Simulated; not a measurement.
**In_Sr-N_O (+1) in a 54-atom cell of SrO (Fm-3m)**

Wanted: the geometry of In_Sr-N_O at charge +1 in SrO (Fm-3m), and the states that it brings. We take a cell of 54 host atoms with 1 Sr and 1 O taken out and 1 In and 1 N put in.

Main program and level: unnamed code; plane-wave PAW DFT, r2SCAN; relaxation and single points of a defect supercell at fixed charge in a uniform background.

**1. Set-up**

The cell holds 54 atoms: 26 Sr, 26 O, 1 In and 1 N. Cell: a = 10.947 Å, b = 10.947 Å, c = 10.947 Å, α = 60.0°, β = 60.0°, γ = 60.0°. It derives from SrO (space group Fm-3m). Nearest the centre at fractional (0.417, 0.583, 0.583): In27 at 1.29 Å, N36 at 1.29 Å, O34 at 2.88 Å, O30 at 2.88 Å, Sr15 at 2.88 Å, Sr11 at 2.88 Å, O52 at 2.88 Å, O48 at 2.88 Å. The cell carries charge +1.

Structure file:

```xyz
54
Lattice="0.0000 7.7404 7.7404 7.7404 0.0000 7.7404 7.7404 7.7404 0.0000" Properties=species:S:1:pos:R:3 pbc="T T T"
Sr    2.5801    2.5801    2.5801
O     0.0000    0.0000    0.0000
Sr    5.1603    5.1603    2.5801
O     2.5801    2.5801    0.0000
Sr    7.7404    7.7404    2.5801
O     5.1603    5.1603    0.0000
Sr    5.1603    2.5801    5.1603
O     2.5801    0.0000    2.5801
Sr    7.7404    5.1603    5.1603
O     5.1603    2.5801    2.5801
Sr   10.3205    7.7404    5.1603
O     7.7404    5.1603    2.5801
Sr    7.7404    2.5801    7.7404
O     5.1603    0.0000    5.1603
Sr   10.3205    5.1603    7.7404
O     7.7404    2.5801    5.1603
Sr   12.9007    7.7404    7.7404
O    10.3205    5.1603    5.1603
Sr    2.5801    5.1603    5.1603
O     0.0000    2.5801    2.5801
Sr    5.1603    7.7404    5.1603
O     2.5801    5.1603    2.5801
Sr    7.7404   10.3205    5.1603
O     5.1603    7.7404    2.5801
Sr    5.1603    5.1603    7.7404
O     2.5801    2.5801    5.1603
In    7.7404    7.7404    7.7404
O     5.1603    5.1603    5.1603
Sr   10.3205   10.3205    7.7404
O     7.7404    7.7404    5.1603
Sr    7.7404    5.1603   10.3205
O     5.1603    2.5801    7.7404
Sr   10.3205    7.7404   10.3205
O     7.7404    5.1603    7.7404
Sr   12.9007   10.3205   10.3205
N    10.3205    7.7404    7.7404
Sr    2.5801    7.7404    7.7404
O     0.0000    5.1603    5.1603
Sr    5.1603   10.3205    7.7404
O     2.5801    7.7404    5.1603
Sr    7.7404   12.9007    7.7404
O     5.1603   10.3205    5.1603
Sr    5.1603    7.7404   10.3205
O     2.5801    5.1603    7.7404
Sr    7.7404   10.3205   10.3205
O     5.1603    7.7404    7.7404
Sr   10.3205   12.9007   10.3205
O     7.7404   10.3205    7.7404
Sr    7.7404    7.7404   12.9007
O     5.1603    5.1603   10.3205
Sr   10.3205   10.3205   12.9007
O     7.7404    7.7404   10.3205
Sr   12.9007   12.9007   12.9007
O    10.3205   10.3205   10.3205
```

Known beforehand: the electronic dielectric constant, 3.86, and the static one, 21.43, computed on the host (DFPT, PBEsol, on the r2SCAN cell), and a cell off the functional's own equilibrium shifts the ionic part.

The cell's shortest repeat is 10.9 Å.

The run is spin-polarised, with the moment locked to 1 μB.

**2. Geometry, r2SCAN**

Each atom starts 0.05 Å or so off its site in a random direction: a symmetric start keeps its symmetry, and would miss off-centre moves and Jahn–Teller distortions. Forces are taken at one point at (¼, ¼, ¼). The cell holds 1 electron fewer than the neutral one, with a uniform background that keeps it neutral on the whole. The electron count is odd, so at least one spin is unpaired; this run locks the moment at 1 μB.

qp1_M1.relax/input.yaml

```yaml
crystal:
  lattice:
    - [0.0, 2.58013597, 2.58013597]
    - [2.58013597, 0.0, 2.58013597]
    - [2.58013597, 2.58013597, 0.0]
  atoms:
    - { symbol: Sr, position: [0.5, 0.5, 0.5] }
    - { symbol: O, position: [0.0, 0.0, 0.0] }
  supercell: [3, 3, 3]
  defects:
    - { substitution: { at: 26, symbol: In } }
    - { substitution: { at: 35, symbol: "N" } }
total_charge: 1
basis:
  ecutwfc: 500
  xc_grid: 2
hamiltonian:
  xc: r2scan
  pseudopotentials: { kind: paw, paw: { folder: soft_1 } }
kpoints:
  mp_grid: { grid: [1, 1, 1], shift: [0.25, 0.25, 0.25] }
magnetization:
  spin_polarized: true
  initial_magnetization: 1
  spin_locking: { lock_magnetization: hard }
scf:
  occupations: { method: fixed }
  max_iter: 100
output:
  forces: true
  charged_corrections:
    epsilon: 3.86
    static_epsilon: 21.43
    defect_position: [0.416667, 0.583333, 0.583333]
relax:
  f_tol: 0.02
  max_steps: 80
  random_displacement: { amplitude: 0.05, seed: 304 }
checkpoint:
  write: "../qp1_M1.relax.run"
  compress: false
  write_wavefunctions: true
  write_every: 100000
```

On the command line:

```console
dft run input.yaml --threads 4 --pin off --max-ram 15073MiB --backend cpu --events-out ev --progress --plain --runs-dir out
```

Numbers of over 12 decimals in the logs are rounded to 6 here.

Output:

```text
[... repeated set-up lines and file paths are left out, and long positions are rounded to six places ...]
Warning: This run holds its total moment fixed (magnetization.spin_locking.lock_magnetization: hard) and mixes its density by anderson or broyden (scf.mixing.algorithm, typed or taken by auto). [...]
Engine: dft, aarch64-unknown-linux-gnu
Pseudopotentials: kind: paw
Pseudopotential: Sr, paw, valence charge 10, recommended cutoff 500 eV (meta_gga), soft_1/Sr.paw
Pseudopotential: O, paw, valence charge 6, recommended cutoff 500 eV (meta_gga), soft_1/O.paw
Pseudopotential: In, paw, valence charge 13, recommended cutoff 500 eV (meta_gga), soft_1/In.paw
Pseudopotential: N, paw, valence charge 5, recommended cutoff 500 eV (meta_gga), soft_1/N.paw
Functional definition: r2SCAN
  parameter k0 = 0.174
  parameter k1 = 0.065
  parameter a1 = 4.9479
  exchange = r2scan_x(k0 = k0, k1 = k1, a1 = a1)
  correlation = r2scan_c
Crystal: 54 atoms, lattice volume = 927.516 Å³
Basis set: ecut = 500 eV, 23505 PW (Γ), exchange–correlation on 160×160×160 points (8 copies of the dense FFT grid, shifted against one another)
Bands: 271, of which v1, the nominal top of the filled ones, is band 217 counted from 1 (216 counted from 0)
Symmetry: 1 space group operations
k-points: 1
Non-local potential: Sr, projectors of the file, l = 0: 3, l = 1: 2, l = 2: 2
Non-local potential: O, projectors of the file, l = 0: 2, l = 1: 2, l = 2: 1
Non-local potential: In, projectors of the file, l = 0: 2, l = 1: 2, l = 2: 2, l = 3: 1
Non-local potential: N, projectors of the file, l = 0: 2, l = 1: 2, l = 2: 1
PAW form: soft (Blöchl's): semilocal exchange-correlation on the pseudo side does not see the compensation charge
PAW frozen core: Sr, regenerated for the run's functional (the file was generated under x = pbe(κ = 0.804, μ = 0.219515), c = pbe(β = 0.066725))
PAW frozen core: O, regenerated for the run's functional (the file was generated under x = pbe(κ = 0.804, μ = 0.219515), c = pbe(β = 0.066725))
PAW frozen core: In, regenerated for the run's functional (the file was generated under x = pbe(κ = 0.804, μ = 0.219515), c = pbe(β = 0.066725))
PAW frozen core: N, regenerated for the run's functional (the file was generated under x = pbe(κ = 0.804, μ = 0.219515), c = pbe(β = 0.066725))
PAW one-centre angular grid: Sr, 302 points (default); XC on 160 Gauss nodes
PAW one-centre angular grid: O, 302 points (default); XC on 160 Gauss nodes
PAW one-centre angular grid: In, 590 points (default); XC on 160 Gauss nodes
PAW one-centre angular grid: N, 302 points (default); XC on 160 Gauss nodes
Initial density: superposition of atomic densities (chi_scale 0.1, normalization cell, long waves kept (reshape's long-wave potential 0.15 eV rms))
Starting moments: Σ|m| = 1 μB on 54 of 54 sites
Initial wavefunctions: pseudopotential atomic-orbital guess
Functional: x = r2scan, c = r2scan; τ floored in thin density (d = 2e-4 eV/Å³)
SCF iter   1: F=—  HF=-113310.327968 eV  |F-HF|=—  |Δ(HF+E_count)|=         —  Δρ=4.07e-2 (↑3.71e-2 ↓4.07e-2)  dr2=6.07e1  dr2_τ=6.02e-1  dr2_m=1.81e-1  M=1.000 μB ∫|m|=1.096 μB  β_m=1.20  ethr=3.10e-3  ⟨swp⟩=10.0  Hψ=3136  notcnv=0  defer=104
preconditioner: auto → Resta (q_TF=auto, 2.403 Å⁻¹)  ε∞=3.2  [insulator: Δε(μ)=0.055 eV  Ē_g=15.947 eV  n_scr=228 (ndim 8)  ℏωp=23.8 eV  f_vac=0.000  ε∞_Penn≈3.2]
spin=Collinear: Resta preconditioning applied to the charge; magnetization (m = ρ↑ − ρ↓) channel mixes plain (no charge-response kernel on spin).
SCF iter   2: F=—  HF=-113305.011260 eV  |F-HF|=—  |Δ(HF+E_count)|=    5.32e0  Δρ=2.19e-2 (↑1.74e-2 ↓2.19e-2)  dr2=1.48e1  dr2_τ=3.36e-1  dr2_m=5.75e-1  M=1.000 μB ∫|m|=1.239 μB  β_m=1.20  ethr=3.10e-3  ⟨swp⟩=7.5  Hψ=1113  notcnv=0  defer=103  κ⁻¹=1.0e0(r=1)
SCF iter   3: F=—  HF=-113305.232555 eV  |F-HF|=—  |Δ(HF+E_count)|=   2.21e-1  Δρ=1.26e-2 (↑1.21e-2 ↓1.26e-2)  dr2=7.44e0  dr2_τ=4.75e-2  dr2_m=1.06e-2  M=1.000 μB ∫|m|=1.205 μB  β_m=1.20  ethr=3.10e-3  ⟨swp⟩=4.0  Hψ=759  notcnv=0  defer=103  κ⁻¹=5.9e-2(r=2)
SCF iter   4: F=—  HF=-113305.742538 eV  |F-HF|=—  |Δ(HF+E_count)|=   5.10e-1  Δρ=6.52e-3 (↑6.52e-3 ↓6.30e-3)  dr2=1.85e0  dr2_τ=1.92e-2  dr2_m=6.06e-3  M=1.000 μB ∫|m|=1.227 μB  β_m=1.20  ethr=1.72e-3  ⟨swp⟩=4.0  Hψ=689  notcnv=0  defer=103  κ⁻¹=1.4e-2(r=3)
SCF iter   5: F=—  HF=-113306.038534 eV  |F-HF|=—  |Δ(HF+E_count)|=   2.96e-1  Δρ=2.82e-3 (↑2.61e-3 ↓2.82e-3)  dr2=2.38e-1  dr2_τ=3.19e-3  dr2_m=5.16e-3  M=1.000 μB ∫|m|=1.216 μB  β_m=1.20  ethr=4.27e-4  ⟨swp⟩=5.5  Hψ=1025  notcnv=0  defer=104  κ⁻¹=3.0e-3(r=4)
SCF iter   6: F=—  HF=-113306.084768 eV  |F-HF|=—  |Δ(HF+E_count)|=   4.62e-2  Δρ=1.59e-3 (↑1.58e-3 ↓1.59e-3)  dr2=7.49e-2  dr2_τ=1.05e-3  dr2_m=6.24e-4  M=1.000 μB ∫|m|=1.197 μB  β_m=1.20  ethr=5.50e-5  ⟨swp⟩=4.0  Hψ=786  notcnv=0  defer=105  κ⁻¹=6.0e-4(r=5)
SCF iter   7: F=—  HF=-113306.100170 eV  |F-HF|=—  |Δ(HF+E_count)|=   1.54e-2  Δρ=6.33e-4 (↑6.25e-4 ↓6.33e-4)  dr2=9.77e-3  dr2_τ=1.98e-4  dr2_m=2.49e-4  M=1.000 μB ∫|m|=1.203 μB  β_m=1.20  ethr=1.73e-5  ⟨swp⟩=4.5  Hψ=620  notcnv=0  defer=105  κ⁻¹=1.7e-4(r=6)
SCF iter   8: F=—  HF=-113306.106183 eV  |F-HF|=—  |Δ(HF+E_count)|=   6.01e-3  Δρ=2.42e-4 (↑2.42e-4 ↓2.35e-4)  dr2=1.28e-3  dr2_τ=2.80e-5  dr2_m=1.18e-5  M=1.000 μB ∫|m|=1.208 μB  β_m=1.20  ethr=2.26e-6  ⟨swp⟩=3.0  Hψ=877  notcnv=0  defer=105  κ⁻¹=2.1e-5(r=7)
SCF iter   9: F=—  HF=-113306.106579 eV  |F-HF|=—  |Δ(HF+E_count)|=   3.97e-4  Δρ=1.38e-4 (↑1.35e-4 ↓1.38e-4)  dr2=3.74e-4  dr2_τ=8.90e-6  dr2_m=2.39e-6  M=1.000 μB ∫|m|=1.208 μB  β_m=1.20  ethr=2.96e-7  ⟨swp⟩=2.0  Hψ=692  notcnv=0  defer=105  κ⁻¹=4.1e-6(r=8)
SCF iter  10: F=—  HF=-113306.106799 eV  |F-HF|=—  |Δ(HF+E_count)|=   2.19e-4  Δρ=5.69e-5 (↑5.52e-5 ↓5.69e-5)  dr2=5.34e-5  dr2_τ=1.67e-6  dr2_m=8.38e-7  M=1.000 μB ∫|m|=1.207 μB  β_m=1.20  ethr=8.63e-8  ⟨swp⟩=2.5  Hψ=914  notcnv=0  defer=105  κ⁻¹=8.0e-6(r=8)
SCF iter  11: F=—  HF=-113306.106833 eV  |F-HF|=—  |Δ(HF+E_count)|=   3.41e-5  Δρ=2.88e-5 (↑2.69e-5 ↓2.88e-5)  dr2=1.40e-5  dr2_τ=3.36e-7  dr2_m=1.23e-7  M=1.000 μB ∫|m|=1.207 μB  β_m=1.20  ethr=1.23e-8  ⟨swp⟩=2.0  Hψ=748  notcnv=0  defer=105  κ⁻¹=1.9e-6(r=8)
SCF iter  12: F=-113306.106842 eV  HF=-113306.106841 eV  |F-HF|=5.39e-7  |Δ(HF+E_count)|=   8.27e-6  Δρ=1.50e-5 (↑1.15e-5 ↓1.50e-5)  dr2=3.69e-6  dr2_τ=5.68e-8  dr2_m=8.22e-8  M=1.000 μB ∫|m|=1.207 μB  ethr=2.31e-9  ⟨swp⟩=4.0  Hψ=1497  notcnv=0
SCF 1 converged in 12 iterations: F = -113306.106842 eV  dr2 = 3.69e-6
  greatest PAW one-centre occupation: 0.989 electrons in one spin orbital (limit 2), on the Sr atom at site 14 (counted from 0), in its partial waves of l = 0
[...]
SCF iter   7: F=—  HF=-113307.354924 eV  |F-HF|=—  |Δ(HF+E_count)|=   1.20e-6  Δρ=1.65e-5 (↑9.26e-6 ↓1.65e-5)  dr2=3.11e-6  dr2_τ=8.91e-9  dr2_m=1.18e-7  M=1.000 μB ∫|m|=1.150 μB  β_m=1.20  ethr=8.13e-10  ⟨swp⟩=2.5  Hψ=778  notcnv=0  defer=94  κ⁻¹=1.2e-5(r=6)
SCF iter   8: F=—  HF=-113307.354925 eV  |F-HF|=—  |Δ(HF+E_count)|=   1.36e-6  Δρ=1.53e-5 (↑8.61e-6 ↓1.53e-5)  dr2=2.73e-6  dr2_τ=6.70e-9  dr2_m=1.01e-7  M=1.000 μB ∫|m|=1.150 μB  β_m=1.20  ethr=7.19e-10  ⟨swp⟩=3.0  Hψ=858  notcnv=0  defer=94  κ⁻¹=6.4e-6(r=7)
SCF iter   9: F=—  HF=-113307.354929 eV  |F-HF|=—  |Δ(HF+E_count)|=   3.56e-6  Δρ=1.03e-5 (↑6.91e-6 ↓1.03e-5)  dr2=1.45e-6  dr2_τ=1.08e-8  dr2_m=3.81e-8  M=1.000 μB ∫|m|=1.150 μB  β_m=1.20  ethr=6.30e-10  ⟨swp⟩=4.0  Hψ=1197  notcnv=0  defer=94  κ⁻¹=3.0e-6(r=8)
SCF iter  10: F=—  HF=-113307.354930 eV  |F-HF|=—  |Δ(HF+E_count)|=   1.43e-6  Δρ=6.02e-6 (↑4.80e-6 ↓6.02e-6)  dr2=5.65e-7  dr2_τ=8.22e-9  dr2_m=1.03e-8  M=1.000 μB ∫|m|=1.150 μB  β_m=1.20  ethr=3.36e-10  ⟨swp⟩=4.0  Hψ=1197  notcnv=0  defer=94  κ⁻¹=6.1e-5(r=8)
SCF iter  11: F=—  HF=-113307.354931 eV  |F-HF|=—  |Δ(HF+E_count)|=   3.87e-7  Δρ=1.43e-6 (↑1.43e-6 ↓1.35e-6)  dr2=4.45e-8  dr2_τ=8.99e-10  dr2_m=2.16e-9  M=1.000 μB ∫|m|=1.150 μB  β_m=1.20  ethr=2.31e-11  ⟨swp⟩=3.0  Hψ=2560  notcnv=0  κ⁻¹=9.0e-5(r=8)
SCF iter  12: F=-113307.354931 eV  HF=-113307.354931 eV  |F-HF|=3.06e-10  |Δ(HF+E_count)|=   7.28e-9  Δρ=8.32e-7 (↑7.97e-7 ↓8.32e-7)  dr2=1.39e-8  dr2_τ=2.62e-10  dr2_m=2.55e-10  M=1.000 μB ∫|m|=1.150 μB  ethr=1.03e-11  ⟨swp⟩=5.0  Hψ=1567  notcnv=0
SCF 7 converged in 12 iterations: F = -113307.354931 eV  dr2 = 1.39e-8
relax step   7: F+E_penalty+E_count = -113307.35493062 eV  Δ(F+E_penalty+E_count) = -1.102e-3 eV  max|allowed force component| = 6.082e-3 eV/Å  Δτ_max = 0.0076 Å  (12 SCF iters, accepted)
NSCF: frozen V_eff on 1 k-points
the band table was solved once a step of the walk had ended and its energy, with any forces and stress, was formed, with the checks that follow a solve (2880 applications of the Hamiltonian). They found nothing against the state; [...]
iter 1 solved again at ethr=3.22e-12 eV; its pass at ethr=3.10e-3 eV (dr2=1.40e-8 eV) is discarded
SCF iter   1: F=—  HF=-113307.354931 eV  |F-HF|=—  |Δ(HF+E_count)|=         —  Δρ=8.32e-7 (↑7.97e-7 ↓8.32e-7)  dr2=1.39e-8  dr2_τ=2.62e-10  dr2_m=2.55e-10  M=1.000 μB ∫|m|=1.150 μB  β_m=1.20  ethr=3.22e-12  ⟨swp⟩=2.0  Hψ=1719  notcnv=0
SCF iter   2: F=-113307.354931 eV  HF=-113307.354931 eV  |F-HF|=2.36e-9  |Δ(HF+E_count)|=    0.00e0  Δρ=6.50e-7 (↑5.73e-7 ↓6.50e-7)  dr2=7.66e-9  dr2_τ=1.32e-10  dr2_m=9.61e-11  M=1.000 μB ∫|m|=1.150 μB  ethr=3.21e-12  ⟨swp⟩=2.5  Hψ=983  notcnv=0
SCF 8 converged in 2 iterations: F = -113307.354931 eV  dr2 = 7.66e-9
NSCF: frozen V_eff on 1 k-points
the band table was solved once a step of the walk had ended and its energy, with any forces and stress, was formed, with the checks that follow a solve (1932 applications of the Hamiltonian). They found nothing against the state; [...]
SCF converged after 2 iterations
Stability not checked: this state was not tested for a lower state beside it, because the mixer in use, unlike msr1, does not test its closes by its own steps (another_mixer; see scf.mixing.algorithm and scf.lower_state_search)
Magnetization: 1.0000 μB (217.0000 up, 216.0000 down)
Absolute magnetization: 1.1498 μB (∫|ρ↑−ρ↓|, with the PAW one-centre terms)
Spin contamination: 0.0076 ħ² per cell (⟨S²⟩ above its minimum at these occupations)
Per-site moments (μB) at R_I (Å): [(-0.000105383, 1.062018), (0.000343541, 1.045337), (-4.763589392608746e-5, 1.063765), [... 51 left out ...]
Free energy (F): -113307.354931 eV
Harris-Foulkes:  -113307.354931 eV  (|F-HF|=2.36e-9)
Internal energy: -113307.354931 eV  (E = F + TS)
E sigma→0 (E₀):  -113307.354931 eV
Fermi energy:    7.937692 (↑ 7.596724, ↓ 7.937692) eV
--- Per-component energies (eV) ---
  E_band       = -1889.831878
  E_kinetic    = 10866.303096
  E_local      = -24453.076629  (includes V_loc(G=0)·N_el)
  E_nonlocal   = 7752.154834
  E_hartree    = 6725.752952
  E_xc         = -6365.399374
  E_vxc        = -7327.103900  (∫ρ·V_xc dr)
  E_paw        = -79151.089367  (= ΣΔE_a)
  E_vpaw       = -2600.839710  (= ΣTr[D̂ρ^β])
  E_aug_tail   = 0.007223  (compensation charges beyond the density's cutoff)
  E_vtau       = 421.217952  (kinetic-family band-sum trace: ∫τ·v_τ [+ j·A + Jᵃ·Aᵃ] dr)
  E_ewald      = -28678.316239
  E_core_change = -3.691426  (= ΣΔE_core)
  E_smearing   = -0.000000  (= −TS)
  E_closure    = 0.000000  (closes the sum)
  E_deformation_potential = 18.459938  (in the stress; not in F)
  Σ components = -113307.354931   (vs F -113307.354931, Δ=0.00e0)
--- Forces (eV/Å), atoms counted from 1 ---
  atom   1  Sr    -0.00373107     0.00092386     0.00326698
  atom   2  O      0.00502815    -0.00089752     0.00246317
  [... 8 atoms left out ...]
  atom  11  Sr    -0.00223585     0.00208228     0.00480640
  [... 3 atoms left out ...]
  atom  15  Sr     0.00087457    -0.00312103     0.00429183
  [... 11 atoms left out ...]
  atom  27  In     0.00516111    -0.00163176    -0.00050631
  [... 1 atom left out ...]
  atom  29  Sr     0.00134878     0.00343344    -0.00192675
  atom  30  O      0.00393193     0.00145354    -0.00202662
  [... 2 atoms left out ...]
  atom  33  Sr     0.00136109    -0.00301330     0.00044784
  atom  34  O      0.00055037     0.00012625     0.00182439
  [... 1 atom left out ...]
  atom  36  N      0.00162668     0.00009304    -0.00192262
  [... 11 atoms left out ...]
  atom  48  O      0.00218530     0.00005674    -0.00058016
  [... 3 atoms left out ...]
  atom  52  O      0.00425572    -0.00095530     0.00274768
  [... 2 atoms left out ...]
  max |Σ_I F_I| component: 2.99e-3 eV/Å
--- Charged-cell corrections in eV (Makov–Payne, q = +1.000 e, ε = 21.430) ---
  F (periodic)     = -113307.354931  (uncorrected; the corrections below are reported, never added to it)
  E_corr1          = +0.099502  (monopole, q²α_M/2εL)
  F Makov-Payne    = -113307.255429  (F + E_corr1; no measured alignment; for a localised charge, not one spread in a band: unchecked)
  no potential alignment in this run, which stands beside a crystal: run the host's input off dft write-host-input, and read the two finished runs by dft place-levels (neither reads a slab, a wire or a sheet, whose cell leaves a vacuum)
--- Band table (eV) ---
  k-point 0 ↑: bands = ["-26.0428", "-25.9702", "-25.9254", "-25.9182", [... 263 left out ...] "15.5056", "15.5285", "15.6767", "15.6825"]
  k-point 0 ↓: bands = ["-26.0421", "-25.9710", "-25.9250", "-25.9183", [... 263 left out ...] "15.5095", "15.5579", "15.6885", "15.6977"]
--- Relaxed structure (7 steps of the walk, 7 accepted, 0 SCFs on fresh bases) ---
  F+E_penalty+E_count = -113307.35493062 eV   max|allowed force component| = 6.082e-3 eV/Å
  atoms:
    - { symbol: Sr, position: [0.166661, 0.167514, 0.166899] }
    - { symbol: O, position: [-0.000732, 0.000460, 0.000492] }
    [... 8 atoms left out ...]
    - { symbol: Sr, position: [0.163749, 0.498491, 0.834164] }
    [... 3 atoms left out ...]
    - { symbol: Sr, position: [0.162553, 0.835450, 0.496511] }
    [... 11 atoms left out ...]
    - { symbol: In, position: [0.500137, 0.499530, 0.499918] }
    [... 1 atom left out ...]
    - { symbol: Sr, position: [0.505073, 0.496513, 0.835455] }
    - { symbol: O, position: [0.344335, 0.344173, 0.655757] }
    [... 2 atoms left out ...]
    - { symbol: Sr, position: [0.503093, 0.834175, 0.498646] }
    - { symbol: O, position: [0.342281, 0.657688, 0.340687] }
    [... 1 atom left out ...]
    - { symbol: N, position: [0.353977, 0.646024, 0.645861] }
    [... 11 atoms left out ...]
    - { symbol: O, position: [0.658740, 0.340787, 0.657646] }
    [... 3 atoms left out ...]
    - { symbol: O, position: [0.655159, 0.655758, 0.344365] }
    [... 2 atoms left out ...]
```

The job ended after 12 min (4 threads of Arm Neoverse V2, shared host; peak memory 3.9 GiB; 46 min of CPU time).

Step by step:

| step | energy less that of the first step (eV) | largest force component (eV/Å) |
| --- | --- | --- |
| 1 | 0.0000 | 1.4467 |
| 2 | -0.7447 | 0.8484 |
| 3 | -1.2091 | 0.3250 |
| 4 | -1.2261 | 0.3590 |
| 5 | -1.2442 | 0.0837 |
| 6 | -1.2470 | 0.0416 |
| 7 | -1.2481 | 0.0061 |

The atoms that moved most (Å, from the sites as typed, ahead of the random displacement, the mean shift of all atoms taken out):

| atom | dx | dy | dz | length |
| --- | --- | --- | --- | --- |
| O46 | 0.332 | 0.000 | -0.001 | 0.332 |
| N36 | -0.324 | 0.000 | 0.002 | 0.324 |
| O52 | -0.002 | -0.002 | -0.172 | 0.172 |
| O30 | -0.004 | 0.002 | 0.171 | 0.171 |
| O48 | -0.016 | -0.129 | -0.002 | 0.130 |
| O34 | -0.016 | 0.128 | 0.001 | 0.129 |
| Sr29 | -0.014 | 0.057 | 0.014 | 0.061 |
| Sr15 | -0.014 | -0.057 | -0.014 | 0.060 |

The largest force component ends at 0.0061 eV/Å, within the tolerance of 0.02 eV/Å. The energy fell by 1.25 eV, counted from the randomly displaced start.

Neighbours of the ideal centre at the end:

| atom | distance (Å) |
| --- | --- |
| N36 | 0.969 |
| In27 | 1.294 |
| O52 | 2.730 |
| O30 | 2.735 |
| O48 | 2.774 |
| O34 | 2.778 |
| Sr33 | 2.910 |
| Sr11 | 2.913 |
| Sr29 | 2.930 |
| Sr15 | 2.933 |

(Part 1 of 2 ends here.)

[Logs are printed without paths, hosts, clocks, repeated set-up lines and the standing remarks that a program may print on its own settings, such as how far it seeks lower states.]

[Hosts, paths, dates, database ids (printed as entryN), source tags and the programs' standing remarks are cut or masked in the printed files.]

[A defect's name tells the site on which it was built; relaxed atoms can leave that site.]

[For some hosts the program warned that the k-mesh of the response run may be too coarse for force constants and the static dielectric constant; such warnings are not shown here.]
